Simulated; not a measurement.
# Quasiparticle gap of Bi2Se3 (R-3m), part 2 of 3

Wanted: the gap of Bi2Se3 (R-3m) with a many-body correction, and the time that it takes.

PBE, then G0W0 on it, plane waves, PAW. Known limits of the many-body steps: finite bands, screening cutoff and k mesh; no spin-orbit coupling in G0W0; band order with spin-orbit coupling not checked.

So far. Step 2 (Bands along the symmetry lines): Over mesh and path the gap is 0.438 eV, direct, at k = Γ.

## Step 3: One-shot GW

G0W0 replaces the xc potential by a self-energy built once from the orbitals of the start. Levels are corrected in the window of bands that the input names, at points of the mesh.

This step: G0W0 on PBE, plane waves, PAW.

input.yaml

```yaml
crystal:
  lattice:
    - [2.0956832629, 1.209943296, 9.9762290674]
    - [-2.0956832629, 1.209943296, 9.9762290674]
    - [0.0, -2.419886592, 9.9762290674]
  atoms:
    - { symbol: Bi, position: [0.398435, 0.398435, 0.398435] }
    - { symbol: Bi, position: [0.601565, 0.601565, 0.601565] }
    - { symbol: Se, position: [0.0, 0.0, 0.0] }
    - { symbol: Se, position: [0.215715, 0.215715, 0.215715] }
    - { symbol: Se, position: [0.784285, 0.784285, 0.784285] }
kpoints:
  mp_grid: { grid: [6, 6, 6] }
hamiltonian:
  xc: pbe
scf:
  occupations: { method: fixed }
gw:
  n_empty_bands: 1048
  ecut_chi: 210.0
  qp_bands: [v2, c2]
  qp_kpoints: band_edges
  screening: { model: contour_deformation }
```

Launch:

```
$ dft run input.yaml --threads 3 --pin off --max-ram 92160MiB --backend cuda --events-out ev --progress --plain --runs-dir out --devices 1 --max-vram 13GiB  # rebuilt from the run's record
```

Numbers of over 12 decimals in the logs are rounded to 6 here.

The log of the run:

```text
GPUs: using 1 of 1 available (devices: 1).
[...]
GPU FFT provider: cuFFT
GPU libraries: cuBLAS 13.8.2, cuFFT 12.4.0, cuSOLVER 12.3.4
Crystal: 5 atoms, lattice volume = 151.778 Å³
Basis set: ecut = 420 eV, 2901 PW (Γ)
Bands: 47, of which v1, the nominal top of the filled ones, is band 39 counted from 1 (38 counted from 0)
Symmetry: 12 space group operations
[...]
k-points: 32 of 216
[...]
GPU buffer pool allocated for 373248 grid points (all kernels)
[...]
SCF iter   1: F=—  HF=-41202.284695 eV  |F-HF|=—  |Δ(HF+E_count)|=         —  Δρ=1.16e-3  dr2=3.62e-3  ethr=1.77e-3  ⟨swp⟩=5.0  Hψ=5096  notcnv=0  defer=178
[...]
SCF iter   7: F=-41202.284752 eV  HF=-41202.284752 eV  |F-HF|=2.16e-8  |Δ(HF+E_count)|=   6.55e-7  Δρ=5.33e-6  dr2=6.24e-8  ethr=1.28e-10  ⟨swp⟩=10.0  Hψ=7412  notcnv=0
SCF 1 converged in 7 iterations: F = -41202.284752 eV  dr2 = 6.24e-8
[...]
NSCF: frozen V_eff on 32 k-points, pencils in batches of 32, up to order 188
the band table was solved once the SCF had ended and its energy, with any forces and stress, was formed, with the checks that follow a solve (6382 applications of the Hamiltonian). They found nothing against the state; the energy, forces and stress were not computed again (output.eigenvalues in the input reference)
[...]
NSCF: frozen V_eff on 32 k-points
G₀W₀ screening: q 1/32
[... further progress lines ...]
[...]
SCF converged after 7 iterations
Free energy (F): -41202.284752 eV
[...]
Internal energy: -41202.284752 eV  (E = F + TS)
E sigma→0 (E₀):  -41202.284752 eV
Fermi energy:    7.875448 eV
[...]
--- Band table (eV; the first three rows and the last of 32) ---
  k-point 0: bands = [... 35 lower, 6.4116, 6.9281, 6.9281, 7.8754, 8.3139, 9.5518, 9.5518, 10.1543, ... 4 higher]
  k-point 1: bands = [... 35 lower, 6.8350, 6.8932, 7.0242, 7.3759, 9.3294, 9.8417, 10.0751, 10.2382, ... 4 higher]
  k-point 2: bands = [... 35 lower, 5.8698, 6.6944, 6.8973, 7.4194, 9.1078, 10.1953, 10.3873, 11.0504, ... 4 higher]
  k-point 31: bands = [... 35 lower, 6.6326, 6.8312, 6.8312, 7.5356, 8.5857, 9.7223, 9.7223, 10.0863, ... 4 higher]
--- G₀W₀: contour deformation, 8 samples at zero and on the imaginary axis and 2 off it, 216 q-points, 1048 empty bands' worth ---
  eigenvalues of the whole cell's RPA ε∞ on this k-mesh (on a slab, of 1 + 4πα/V) = 12.4066, 18.5896, 18.5896; static W/v taken at q = 0 is 0.034045
  bands read: the sum over 1087 bands ends inside a degenerate multiplet in 2 slots, whose members it reads at an even weight; the widest, k=26: bands 1087 to 1088 (counted from 1) at 1/2 each
  gw.qp_kpoints: band_edges: 19 of 32 stored k-points solved, in 1 pass; an edge of the gap read off the rows below is read off those points alone
    valence top: of the k-points left out ik 11 came nearest to being solved in a further pass, in band 39 (counted from 1, as in the quasiparticle table): it holds the edge there only if its correction is more favourable than any solved in that band by at least 0.549 eV; those differ by 0.070 eV
    conduction bottom: of the k-points left out ik 16 came nearest to being solved in a further pass, in band 40 (counted from 1, as in the quasiparticle table): it holds the edge there only if its correction is more favourable than any solved in that band by at least 0.801 eV; those differ by 0.074 eV
  `?` marks the rows in doubt; gw_qp.tsv's column doubts and the gw_qp event give each row's grounds
    ik  band        ε_KS         Σx   Σc(E_QP)       V_xc       Z   E_QP_lin       E_QP  E_QP is
     0    38      6.9281   -16.8841     1.5277   -14.7600  0.7252     6.3170     6.3318  root
     0    39      7.8754   -16.2991     0.4794   -15.2887  0.7377     7.3139     7.3444  root ?
     0    40      8.3139    -9.6924    -3.1111   -12.6182  0.7781     8.1288     8.1285  root
     0    41      9.5518   -10.0092    -3.3990   -13.2791  0.7614     9.4229     9.4226  root
     1    38      7.0242   -15.6870     0.9492   -14.1848  0.7288     6.4600     6.4711  root
     1    39      7.3759   -16.7287     1.0685   -15.0830  0.7303     6.7867     6.7987  root
     1    40      9.3294   -10.3187    -3.4031   -13.5674  0.7526     9.1756     9.1749  root
     1    41      9.8417   -10.0671    -3.5875   -13.5194  0.7570     9.7073     9.7066  root
     2    38      6.8973   -16.9178     1.6000   -14.7201  0.7234     6.2842     6.2996  root
     2    39      7.4194   -16.3602     0.8527   -14.9204  0.7354     6.8179     6.8323  root
     2    40      9.1078    -9.7814    -3.3184   -12.9398  0.7636     8.9483     8.9479  root
     2    41     10.1953   -10.2346    -3.6168   -13.7421  0.7494    10.0862    10.0860  root
     3    38      6.8646   -16.8942     1.6042   -14.6891  0.7238     6.2473     6.2636  root
     3    39      7.3716   -16.3680     0.8952   -14.8934  0.7366     6.7665     6.7922  root
     3    40      8.9875    -9.6100    -3.2883   -12.7390  0.7692     8.8283     8.8280  root
     3    41     10.1136   -10.0987    -3.5521   -13.5367  0.7532     9.9997     9.9995  root
     4    38      7.2583   -15.6699     0.7350   -14.3853  0.7279     6.7016     6.7087  root
     4    39      7.4351   -16.7807     1.0991   -15.1080  0.7298     6.8443     6.8615  root
     4    40      9.2688   -10.5839    -3.3177   -13.7330  0.7548     9.1012     9.1003  root
     4    41      9.7488   -10.2252    -3.5100   -13.6038  0.7596     9.6173     9.6175  root
     5    38      7.3509   -16.6966     1.1064   -15.0092  0.7315     6.7521     6.7700  root
     5    39      7.3820   -16.4777     0.9701   -14.9217  0.7351     6.7817     6.7959  root
     5    40      9.5297    -9.9323    -3.4741   -13.2650  0.7622     9.3886     9.3883  root
     5    41      9.8079   -10.3833    -3.4927   -13.7490  0.7536     9.6811     9.6808  root
     8    38      7.4055   -16.3332     0.9325   -14.8125  0.7361     6.8033     6.8172  root
     8    39      7.4382   -16.7971     1.0667   -15.1474  0.7334     6.8406     6.8552  root
     8    40      9.4148    -9.8843    -3.4369   -13.1771  0.7666     9.2708     9.2705  root
     8    41      9.7707   -10.4838    -3.4603   -13.8163  0.7541     9.6432     9.6430  root
    10    38      7.2071   -16.7346     1.2715   -14.8741  0.7300     6.5958     6.6180  root
    10    39      7.4243   -16.7015     0.9802   -15.1270  0.7361     6.8154     6.8299  root
    10    40      9.6379    -9.7869    -3.4907   -13.1454  0.7614     9.5059     9.5057  root
    10    41      9.7457    -9.8919    -3.5127   -13.2721  0.7568     9.6134     9.6131  root
    13    38      6.9072   -16.8654     1.5399   -14.7301  0.7246     6.2969     6.3118  root
    13    39      7.7764   -15.9430     0.4225   -14.9937  0.7396     7.2331     7.2495  root
    13    40      8.4013   -10.0851    -3.0212   -12.9024  0.7703     8.1978     8.1974  root
    13    41      9.5893   -10.0450    -3.4150   -13.3314  0.7601     9.4611     9.4608  root
    14    38      7.0053   -16.3286     1.0988   -14.6568  0.7312     6.4164     6.4323  root
    14    39      7.4479   -16.5880     0.9455   -15.0774  0.7289     6.8732     6.8828  root
    14    40      9.1964   -10.0007    -3.3973   -13.2458  0.7590     9.0448     9.0442  root
    14    41     10.0322   -10.3569    -3.5869   -13.8309  0.7499     9.9196     9.9193  root
    15    38      6.9289   -16.9148     1.5736   -14.7431  0.7245     6.3153     6.3309  root
    15    39      7.5565   -16.2318     0.7236   -14.9353  0.7404     6.9594     6.9836  root ?
[...]
26    39      7.6143   -15.9639     0.6106   -14.8238  0.7365     7.0713     7.0848  root ?
[...]
28    38      6.8655   -16.8208     1.6009   -14.6234  0.7226     6.2540     6.2690  root
    28    39      7.4387   -15.9450     0.7104   -14.6610  0.7393     6.8502     6.8652  root
    28    40      9.0935   -10.1996    -3.2269   -13.2484  0.7624     8.9159     8.9154  root
    28    41     10.1845   -10.3919    -3.5799   -13.8619  0.7497    10.0748    10.0744  root
    29    38      7.1504   -16.1382     1.0081   -14.5583  0.7308     6.5652     6.5787  root
    29    39      7.7224   -16.5441     0.7619   -15.2237  0.7362     7.1434     7.1640  root
    29    40      8.9612   -10.0371    -3.2969   -13.1753  0.7702     8.8028     8.8025  root
    29    41      9.8812   -10.2730    -3.5003   -13.6563  0.7558     9.7645     9.7642  root
    31    38      6.8312   -16.8147     1.6014   -14.6189  0.7226     6.2226     6.2368  root
    31    39      7.5356   -16.0932     0.7573   -14.7989  0.7342     6.9872     6.9987  root
    31    40      8.5857   -10.1499    -3.1136   -13.0673  0.7605     8.3902     8.3895  root
    31    41      9.7223   -10.1790    -3.4778   -13.5312  0.7551     9.5970     9.5967  root
```

Wall time 18 min (1 × NVIDIA H100 80GB HBM3 (shared by 6 runs) with 3 threads of AMD EPYC 7R13 (Zen 3), shared host); peak memory 9.9 GiB.

This step gave:

```
bands summed                                    : 1087
RPA ε∞ on this mesh (eigenvalues)               : 12.41, 18.59, 18.59
plane waves in the screening matrix             : 1013
q-points in the mesh                            : 216
G0W0 gap over the corrected points              : 0.7840 eV
k of the valence top                            : 0, 0, 0
k of the conduction bottom                      : 0, 0, 0
starting gap on the mesh                        : 0.4384 eV
Z at the valence top                            : 0.7377
Z at the conduction bottom                      : 0.7781
least direct G0W0 gap over the corrected points : 0.7840 eV
```

Over 19 of 32 irreducible mesh points the G0W0 gap is 0.784 eV, direct, at k = Γ. The PBE gap of this run on the mesh is 0.438 eV. The two states that bound the G0W0 gap lie that far apart at the start, so the correction of the gap is 0.784 − 0.438 = +0.346 eV. The program marks 3 of the 76 corrected levels as in doubt (Σc rises), among them the valence top.

Labels follow the order of the start: v1 is the top filled band, c1 the lowest empty one; levels that stay degenerate share a row, the window can cut a multiplet, doubted levels are not marked in this list, bands outside the window were not corrected, and the list may be a part of the corrected levels. The levels before and after the correction (eV, zero at the valence-band top of each column):

|  | conduction bottom | valence top |
| --- | --- | --- |
| Kohn-Sham | 0.44 | 0.00 |
| G0W0 | 0.78 | 0.00 |

|  | level | occupation | energy (eV) |
| --- | --- | --- | --- |
| Kohn-Sham | Γ v2 | 2 | -0.947 |
| Kohn-Sham | Γ v1 | 2 | 0.000 |
| Kohn-Sham | Γ c1 | 0 | 0.438 |
| Kohn-Sham | Γ c2 | 0 | 1.676 |
| G0W0 | Γ v2 | 2 | -1.013 |
| G0W0 | Γ v1 | 2 | 0.000 |
| G0W0 | Γ c1 | 0 | 0.784 |
| G0W0 | Γ c2 | 0 | 2.078 |

The parts of the quasiparticle energy for the two states that bound the G0W0 gap, in eV on the run's own scale (QP = start + Σx + Σc − Vxc, with Σc at the quasiparticle energy):

| edge | k | band | start | Σx | Σc | Vxc | Z | QP |
| --- | --- | --- | --- | --- | --- | --- | --- | --- |
| valence top | Γ | 39 | 7.875 | −16.299 | 0.479 | −15.289 | 0.738 | 7.344 |
| conduction bottom | Γ | 40 | 8.314 | −9.692 | −3.111 | −12.618 | 0.778 | 8.129 |

[end of part 2 of 3]

[Paths, hosts, dates, memory and timing lines, banners, echoed tables and standing remarks are left out of the program output.]

[Logs are printed without paths, hosts, clocks, repeated set-up lines and the standing remarks that a program may print on its own settings, such as how far it seeks lower states.]

[Runs of the session that timed out or met a known fault of the program may be left out.]

[Cells called generated may have been cut or substituted from an entry of the Crystallography Open Database or the Materials Project.]

[Hosts, paths, dates, database ids (printed as entryN), source tags and the programs' standing remarks are cut or masked in the printed files.]

[Where an RPA ε∞ is given, it is that of the G0W0 mesh and is not shown converged in it. Names of k-points follow the symmetry that the program found, which can be lower than the space group named. Band edges on a path are those of the sampled points; other points can move an edge, and change direct to indirect where valleys lie close.]

[Hybrid gaps are those of their k-mesh and are not shown converged in it.]
